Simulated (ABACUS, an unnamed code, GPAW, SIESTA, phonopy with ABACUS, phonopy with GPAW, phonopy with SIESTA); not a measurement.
**TlI (Pm-3m): frozen phonons in the unit cell**

Is this structure of TlI (Pm-3m) stable at the zone centre, and do the programs agree?

Program: the unnamed code. Level of theory: DFT LDA, scalar-relativistic, plane waves, PAW (first level). Results are calculated unless marked as measured.

The database entry behind the starting cell differs from later determinations by our own check (0.1 to 0.3 % short, probably kX units), so it need not match the best structure at ambient conditions.

### 1. Starting point

The structure is cubic, space group Pm-3m (No. 221). Conventional cell: a = 4.198 Å, b = 4.198 Å, c = 4.198 Å, α = 90.00°, β = 90.00°, γ = 90.00°. Nearest to Tl lie 8 I at 3.64 Å. Nearest to I lie 8 Tl at 3.64 Å. Farther neighbours and most contacts between anions are not listed.

### 2. A first look

A cheap run with smearing and empty bands tells whether the crystal has a gap, which sets the smearing width and the k meshes later on.

Contents of input.yaml:

```yaml
crystal:
  lattice:
    - [4.198, 0.0, 0.0]
    - [0.0, 4.198, 0.0]
    - [0.0, 0.0, 4.198]
  atoms:
    - { symbol: Tl, position: [0.0, 0.0, 0.0] }
    - { symbol: I, position: [0.5, 0.5, 0.5] }
kpoints:
  mp_grid: { grid: [4, 4, 4] }
hamiltonian:
  xc: lda
scf:
  occupations: { method: gaussian, width: 0.1 }
output:
  forces: true
  stress: true
  eigenvalues: true
```

Command:

```console
$ dft run input.yaml --threads 2 --pin off --max-ram 5120MiB --backend cpu --events-out ev --progress --plain --runs-dir out
```

Numbers of over 12 decimals in the logs are rounded to 6 here.

The program printed:

```text
Engine: dft, x86_64-unknown-linux-gnu
Pseudopotentials: kind: paw
Pseudopotential: Tl, paw, valence charge 13, recommended cutoff 420 eV (normal), Tl.paw
Pseudopotential: I, paw, valence charge 17, recommended cutoff 420 eV (normal), I.paw
Functional definition: SPW92
  exchange = slater_x
  correlation = pw_c
Crystal: 2 atoms, lattice volume = 73.982 Å³
Basis set: ecut = 420 eV, 1419 PW (Γ)
Bands: 19, of which v1, the nominal top of the filled ones, is band 15 counted from 1 (14 counted from 0)
Symmetry: 48 space group operations
Space group: Pm-3m (ITA 221), of the structure as read, at distance tolerance 4.2e-5 Å
k-points: 10 of 64
Non-local potential: Tl, projectors of the file, l = 0: 2, l = 1: 2, l = 2: 2, l = 3: 1
Non-local potential: I, projectors of the file, l = 0: 2, l = 1: 2, l = 2: 2, l = 3: 2
PAW form: soft (Blöchl's): semilocal exchange-correlation on the pseudo side does not see the compensation charge
[...]
E_ewald      = -2836.603149
  E_core_change = 0.639654  (= ΣΔE_core)
  E_smearing   = -0.000000  (= −TS)
  E_closure    = 0.000000  (closes the sum)
  Σ components = -18503.444147   (vs F -18503.444147, Δ=0.00e0)
--- Forces (eV/Å), atoms counted from 1 ---
  atom   1  Tl     0.00000000    -0.00000000     0.00000000
  atom   2  I      0.00000000    -0.00000000     0.00000000
  max |Σ_I F_I| component: 6.11e-29 eV/Å
--- Stress (GPa, compression-positive) ---
       -1.969082       0.000000       0.000000
        0.000000      -1.969082       0.000000
        0.000000       0.000000      -1.969082
  P = ⅓ Tr σ = -1.9691 GPa (-19.691 kbar)
--- Band table (eV; the first three rows and the last of 10) ---
  k-point 0: bands = [... 11 lower, 1.2716, 4.9206, 4.9206, 4.9206, 11.6036, 11.6036, 12.2400, 12.2400]
  k-point 1: bands = [... 11 lower, 0.7364, 5.1123, 5.2072, 5.2072, 9.5424, 11.3489, 11.3489, 11.9605]
  k-point 2: bands = [... 11 lower, 0.1945, 5.5525, 5.5525, 5.8160, 7.6191, 10.4882, 10.4882, 12.5649]
  k-point 9: bands = [... 11 lower, 2.3334, 4.1399, 4.1399, 4.1399, 7.3753, 7.3753, 7.3753, 18.4659]
[key lines of the parts left out:]
SCF converged after 6 iterations
Free energy (F): -18503.444147 eV
Fermi energy:    6.595646 eV
```

Run time: 0.72 s. Hardware: 2 threads of Intel Xeon 6975P-C (Granite Rapids), shared host; peak memory 0.38 GiB; 1.2 s of CPU time.

Worked out from the results:

| Property | Result |
| --- | --- |
| pressure | -1.969 GPa |
| gap on the k-mesh | 1.559 eV |
| volume per atom | 36.99 Å³ |

A gap of 1.6 eV opens on this mesh, so the crystal is taken as an insulator; the start stands at -2.0 GPa.

### 3. Relaxation

Harmonic phonons need atoms free of forces, and the cell at zero pressure is wanted, so the reference level first brings cell and atoms to rest.

input.yaml, the sections that differ from step 2:

```yaml
kpoints:
  mp_grid: { grid: [6, 6, 6] }
scf:
  occupations: { method: gaussian, width: 0.02 }
relax:
  adjacent_minimum: "off"
  f_tol: 0.005
  max_steps: 80
  cell: { stress_tol: 0.05 }
# crystal, hamiltonian, output: as in step 2
```

The program printed:

```text
[...]
Crystal: 2 atoms, lattice volume = 73.982 Å³
Basis set: ecut = 420 eV, 1419 PW (Γ)
Bands: 19, of which v1, the nominal top of the filled ones, is band 15 counted from 1 (14 counted from 0)
Symmetry: 48 space group operations
[...]
k-points: 20 of 216
[...]
SCF iter   1: F=—  HF=-18503.471725 eV  |F-HF|=—  |Δ(HF+E_count)|=         —  Δρ=4.16e-3  dr2=1.13e-2  ethr=1.77e-3  ⟨swp⟩=7.4  Hψ=2074  notcnv=0
[...]
SCF iter   6: F=-18503.466033 eV  HF=-18503.466033 eV  |F-HF|=1.55e-8  |Δ(HF+E_count)|=   1.12e-7  Δρ=6.77e-6  dr2=3.12e-8  ethr=3.33e-10  ⟨swp⟩=7.0  Hψ=1793  notcnv=0
SCF 1 converged in 6 iterations: F = -18503.466033 eV  dr2 = 3.12e-8
[...]
relax step   1: F+E_penalty+E_count = -18503.46603311 eV  Δ(F+E_penalty+E_count) = +0.000e0 eV  max|allowed force component| = 2.038e-30 eV/Å  Δτ_max = 0.0000 Å  P = -2.136 GPa  Ω = 73.982 Å³  (6 SCF iters, dr2 threshold 1.00e-7 eV, accepted)
[...]
relax step   2: F+E_penalty+E_count = -18503.50766453 eV  Δ(F+E_penalty+E_count) = -4.163e-2 eV  max|allowed force component| = 4.273e-30 eV/Å  Δτ_max = 0.0000 Å  P = -1.045 GPa  Ω = 69.953 Å³  energy of the carried Pulay correction = +7.547e-4 eV  (5 SCF iters, dr2 threshold 2.00e-7 eV, accepted)
[...]
relax step   4: F+E_penalty+E_count = -18503.51777581 eV  Δ(F+E_penalty+E_count) = -4.226e-4 eV  max|allowed force component| = 1.098e-29 eV/Å  Δτ_max = 0.0000 Å  P = -0.024 GPa  Ω = 67.202 Å³  energy of the carried Pulay correction = +1.313e-3 eV  (4 SCF iters, dr2 threshold 2.00e-7 eV, accepted)
[...]
relax step   5: F+E_penalty+E_count = -18503.51653919 eV  Δ(F+E_penalty+E_count) = +1.237e-3 eV  max|allowed force component| = 1.742e-30 eV/Å  Δτ_max = 0.0000 Å  P = -0.032 GPa  Ω = 67.202 Å³  stress off target by 3.19e-2 GPa  SCF on the basis re-selected at this cell (its energy is not comparable with the rows above)  (6 SCF iters)
basis re-selected at this cell: Δ(F+E_penalty+E_count) = +1.237e-3 eV, ΔP = -0.008 GPa vs the last step (what re-selecting the basis moved, of the pressure what is left beyond the Pulay correction that the steps carried, after the strain that the cell walked since its last selection, with what the two solves' SCF thresholds leave and, on support functions, any second-order correction that the steps lacked; it is no m [...]
SCF converged after 6 iterations
Free energy (F): -18503.516539 eV
[...]
Internal energy: -18503.516539 eV  (E = F + TS)
E sigma→0 (E₀):  -18503.516539 eV
Fermi energy:    7.828376 eV
[...]
--- Stress (GPa, compression-positive) ---
       -0.031888       0.000000       0.000000
        0.000000      -0.031888       0.000000
        0.000000       0.000000      -0.031888
  P = ⅓ Tr σ = -0.0319 GPa (-0.319 kbar)
--- Band table (eV; the first three rows and the last of 20) ---
  k-point 0: bands = [... 11 lower, 2.5712, 5.9620, 5.9620, 5.9620, 12.7350, 12.7350, 13.9878, 13.9878]
  k-point 1: bands = [... 11 lower, 2.1716, 6.0955, 6.1274, 6.1274, 12.0583, 12.8936, 13.4166, 13.4166]
  k-point 2: bands = [... 11 lower, 1.4091, 6.5078, 6.5078, 6.6401, 10.0570, 12.3465, 12.3465, 13.3161]
  k-point 19: bands = [... 11 lower, 3.7182, 5.1049, 5.1049, 5.1049, 8.3803, 8.3803, 8.3803, 20.5315]
--- Relaxed structure (4 steps of the walk, 4 accepted, 1 SCFs on fresh bases) ---
  F+E_penalty+E_count = -18503.51653919 eV   max|allowed force component| = 1.742e-30 eV/Å   (the final SCF, on the basis selected at the relaxed cell)
  cell:  # Å, volume = 67.2020 Å³
    - [4.065626, 0, 0]
    - [0, 4.065626, 0]
    - [0, 0, 4.065626]
  atoms:
    - { symbol: Tl, position: [0, 0, 0] }
    - { symbol: I, position: [0.5, 0.5, 0.5] }
```

It took 4.5 s on 2 threads; peak memory 0.43 GiB; 8.1 s of CPU time.

Relaxation path:

| step | energy less that of the first step (eV) | largest force component (eV/Å) | pressure (GPa) | volume (Å³) |
| --- | --- | --- | --- | --- |
| 1 | 0.0000 | 0.0000 | -2.14 | 73.98 |
| 2 | -0.0416 | 0.0000 | -1.04 | 69.95 |
| 3 | -0.0513 | 0.0000 | 0.29 | 66.49 |
| 4 | -0.0517 | 0.0000 | -0.02 | 67.20 |
| 5* | -0.0505 | 0.0000 | -0.03 | 67.20 |

Relaxation steps marked * repeat the geometry before them on a plane-wave basis chosen anew for their cell, so energy and pressure can jump there.

Forces are held to the 48 operations that the run works with; a distortion that breaks them can't arise in this run.

| conventional cell, symmetrised | before | after | change |
| --- | --- | --- | --- |
| a (Å) | 4.198 | 4.066 | -3.2 % |
| b (Å) | 4.198 | 4.066 | -3.2 % |
| c (Å) | 4.198 | 4.066 | -3.2 % |
| volume (Å³/atom) | 36.99 | 33.60 | -9.2 % |

The relaxed structure:

```xyz
2
Lattice="4.0656 0.0000 0.0000 0.0000 4.0656 0.0000 0.0000 0.0000 4.0656" Properties=species:S:1:pos:R:3 pbc="T T T"
Tl    0.0000    0.0000    0.0000
I     2.0328    2.0328    2.0328
```

Worked out from the results:

```
pressure          : -0.03189 GPa
gap on the k-mesh : 1.104 eV
volume per atom   : 33.60 Å³
```

### 4. Relaxing the cell and atoms

The search is taken up again from its last cell.

input.yaml, as its differences from that of step 3:

```diff
@@ -2,5 +2,5 @@
   lattice:
-    - [4.198, 0.0, 0.0]
-    - [0.0, 4.198, 0.0]
-    - [0.0, 0.0, 4.198]
+    - [4.0656262054, 0.0, 0.0]
+    - [0.0, 4.0656262054, 0.0]
+    - [0.0, 0.0, 4.0656262054]
   atoms:
```

The program printed:

```text
[...]
Crystal: 2 atoms, lattice volume = 67.202 Å³
Basis set: ecut = 420 eV, 1357 PW (Γ)
Bands: 19, of which v1, the nominal top of the filled ones, is band 15 counted from 1 (14 counted from 0)
Symmetry: 48 space group operations
[...]
k-points: 20 of 216
[...]
SCF iter   1: F=—  HF=-18503.521811 eV  |F-HF|=—  |Δ(HF+E_count)|=         —  Δρ=4.53e-3  dr2=1.10e-2  ethr=1.77e-3  ⟨swp⟩=7.3  Hψ=2083  notcnv=0
[...]
SCF iter   6: F=-18503.516539 eV  HF=-18503.516539 eV  |F-HF|=3.80e-8  |Δ(HF+E_count)|=   8.70e-8  Δρ=8.25e-6  dr2=3.85e-8  ethr=3.33e-10  ⟨swp⟩=7.0  Hψ=1763  notcnv=0
SCF 1 converged in 6 iterations: F = -18503.516539 eV  dr2 = 3.85e-8
[...]
relax step   1: F+E_penalty+E_count = -18503.51653917 eV  Δ(F+E_penalty+E_count) = +0.000e0 eV  max|allowed force component| = 8.677e-30 eV/Å  Δτ_max = 0.0000 Å  P = -0.032 GPa  Ω = 67.202 Å³  (6 SCF iters, dr2 threshold 1.00e-7 eV, accepted)
[...]
SCF 2 converged in 5 iterations: F = -18503.516539 eV  dr2 = 1.02e-12
relax step   2: F+E_penalty+E_count = -18503.51653919 eV  Δ(F+E_penalty+E_count) = -2.114e-8 eV  max|allowed force component| = 1.488e-28 eV/Å  Δτ_max = 0.0000 Å  P = -0.032 GPa  Ω = 67.202 Å³  stress off target by 3.19e-2 GPa  SCF on the basis re-selected at this cell (its energy is not comparable with the rows above)  (5 SCF iters)
basis re-selected at this cell: Δ(F+E_penalty+E_count) = -2.114e-8 eV, ΔP = +0.000 GPa vs the last step (what re-selecting the basis moved, of the pressure what is left beyond the Pulay correction that the steps carried, after the strain that the cell walked since its last selection, with what the two solves' SCF thresholds leave and, on support functions, any second-order correction that the steps lacked; it is no m [...]
SCF converged after 5 iterations
Free energy (F): -18503.516539 eV
[...]
Internal energy: -18503.516539 eV  (E = F + TS)
E sigma→0 (E₀):  -18503.516539 eV
Fermi energy:    7.828376 eV
[...]
--- Stress (GPa, compression-positive) ---
       -0.031889       0.000000       0.000000
        0.000000      -0.031889       0.000000
        0.000000       0.000000      -0.031889
  P = ⅓ Tr σ = -0.0319 GPa (-0.319 kbar)
--- Band table (eV; the first three rows and the last of 20) ---
  k-point 0: bands = [... 11 lower, 2.5712, 5.9620, 5.9620, 5.9620, 12.7350, 12.7350, 13.9878, 13.9878]
  k-point 1: bands = [... 11 lower, 2.1716, 6.0955, 6.1274, 6.1274, 12.0583, 12.8936, 13.4166, 13.4166]
  k-point 2: bands = [... 11 lower, 1.4091, 6.5078, 6.5078, 6.6401, 10.0570, 12.3465, 12.3465, 13.3161]
  k-point 19: bands = [... 11 lower, 3.7182, 5.1049, 5.1049, 5.1049, 8.3803, 8.3803, 8.3803, 20.5315]
--- Relaxed structure (1 steps of the walk, 1 accepted, 1 SCFs on fresh bases) ---
[...]
cell:  # Å, volume = 67.2020 Å³
    - [4.0656262054, 0.0, 0.0]
    - [0.0, 4.0656262054, 0.0]
    - [0.0, 0.0, 4.0656262054]
  atoms:
    - { symbol: Tl, position: [0.0, 0.0, 0.0] }
    - { symbol: I, position: [0.500000, 0.500000, 0.500000] }
```

It took 1.9 s on 2 threads; peak memory 0.43 GiB; 3.5 s of CPU time.

Little changed from the start: no atom moved by 0.005 Å and no cell edge by 0.1 %.

### 5. Tight relaxation

Linear response wants forces and stress near zero, so the relaxation is tightened. Mesh or smearing change with it, which can move the cell a little.

input.yaml, the sections that differ from step 4:

```yaml
scf:
  occupations: { method: fixed }
relax:
  adjacent_minimum: "off"
  f_tol: 0.001
  max_steps: 60
  cell: { stress_tol: 0.01 }
# crystal, kpoints, hamiltonian, output: as in step 4
```

The program printed:

```text
[...]
Crystal: 2 atoms, lattice volume = 67.202 Å³
Basis set: ecut = 420 eV, 1357 PW (Γ)
Bands: 19, of which v1, the nominal top of the filled ones, is band 15 counted from 1 (14 counted from 0)
Symmetry: 48 space group operations
[...]
k-points: 20 of 216
[...]
SCF iter   1: F=—  HF=-18503.521670 eV  |F-HF|=—  |Δ(HF+E_count)|=         —  Δρ=4.56e-3  dr2=1.10e-2  ethr=1.77e-3  ⟨swp⟩=5.0  Hψ=1689  notcnv=0  defer=35
[...]
SCF iter   6: F=-18503.516539 eV  HF=-18503.516539 eV  |F-HF|=3.72e-8  |Δ(HF+E_count)|=   1.02e-7  Δρ=7.15e-6  dr2=3.51e-8  ethr=3.33e-10  ⟨swp⟩=9.3  Hψ=2215  notcnv=0
SCF 1 converged in 6 iterations: F = -18503.516539 eV  dr2 = 3.51e-8
[...]
relax step   1: F+E_penalty+E_count = -18503.51653917 eV  Δ(F+E_penalty+E_count) = +0.000e0 eV  max|allowed force component| = 3.326e-29 eV/Å  Δτ_max = 0.0000 Å  P = -0.032 GPa  Ω = 67.202 Å³  (6 SCF iters, dr2 threshold 1.00e-7 eV, accepted)
[...]
relax step   2: F+E_penalty+E_count = -18503.51655715 eV  Δ(F+E_penalty+E_count) = -1.798e-5 eV  max|allowed force component| = 8.152e-30 eV/Å  Δτ_max = 0.0000 Å  P = -0.009 GPa  Ω = 67.148 Å³  energy of the carried Pulay correction = +1.101e-5 eV  (4 SCF iters, dr2 threshold 2.56e-9 eV, accepted)
[...]
relax step   3: F+E_penalty+E_count = -18503.51652829 eV  Δ(F+E_penalty+E_count) = +2.886e-5 eV  max|allowed force component| = 3.418e-30 eV/Å  Δτ_max = 0.0000 Å  P = -0.009 GPa  Ω = 67.148 Å³  stress off target by 9.36e-3 GPa  SCF on the basis re-selected at this cell (its energy is not comparable with the rows above)  (5 SCF iters)
[...]
SCF converged after 5 iterations
Free energy (F): -18503.516528 eV
[...]
Internal energy: -18503.516528 eV  (E = F + TS)
E sigma→0 (E₀):  -18503.516528 eV
Fermi energy:    7.288292 eV
[...]
--- Stress (GPa, compression-positive) ---
       -0.009358      -0.000000      -0.000000
       -0.000000      -0.009358      -0.000000
       -0.000000      -0.000000      -0.009358
  P = ⅓ Tr σ = -0.0094 GPa (-0.094 kbar)
--- Band table (eV; the first three rows and the last of 20) ---
  k-point 0: bands = [... 11 lower, 2.5827, 5.9713, 5.9713, 5.9713, 12.7450, 12.7450, 14.0032, 14.0032]
  k-point 1: bands = [... 11 lower, 2.1818, 6.1056, 6.1370, 6.1370, 12.0718, 12.9035, 13.4309, 13.4309]
  k-point 2: bands = [... 11 lower, 1.4172, 6.5180, 6.5180, 6.6516, 10.0696, 12.3589, 12.3589, 13.3259]
  k-point 19: bands = [... 11 lower, 3.7302, 5.1137, 5.1137, 5.1137, 8.3890, 8.3890, 8.3890, 20.5496]
--- Relaxed structure (2 steps of the walk, 2 accepted, 1 SCFs on fresh bases) ---
[...]
cell:  # Å, volume = 67.1479 Å³
    - [4.064535, 0, 0.0]
    - [0, 4.064535, 0]
    - [0.0, 0, 4.064535]
  atoms:
    - { symbol: Tl, position: [0, 0, 0] }
    - { symbol: I, position: [0.5, 0.5, 0.5] }
```

It took 2.8 s on 2 threads; peak memory 0.42 GiB.

Little changed from the start: no atom moved by 0.005 Å and no cell edge by 0.1 %.

Worked out from the results:

```yaml
pressure: -0.009358 GPa
gap_on_the_k_mesh: 1.101 eV
volume_per_atom: 33.57 Å³
```

The pressure is down to 0.009 GPa, small enough for phonons.

[end of part 1 of 2]

[Host names and launcher messages were left out of these logs when they were recorded.]

[Logs are printed without paths, hosts, clocks, repeated set-up lines and the standing remarks that a program may print on its own settings, such as how far it seeks lower states.]

[Hosts, paths, dates, database ids (printed as entryN), source tags and the programs' standing remarks are cut or masked in the printed files.]
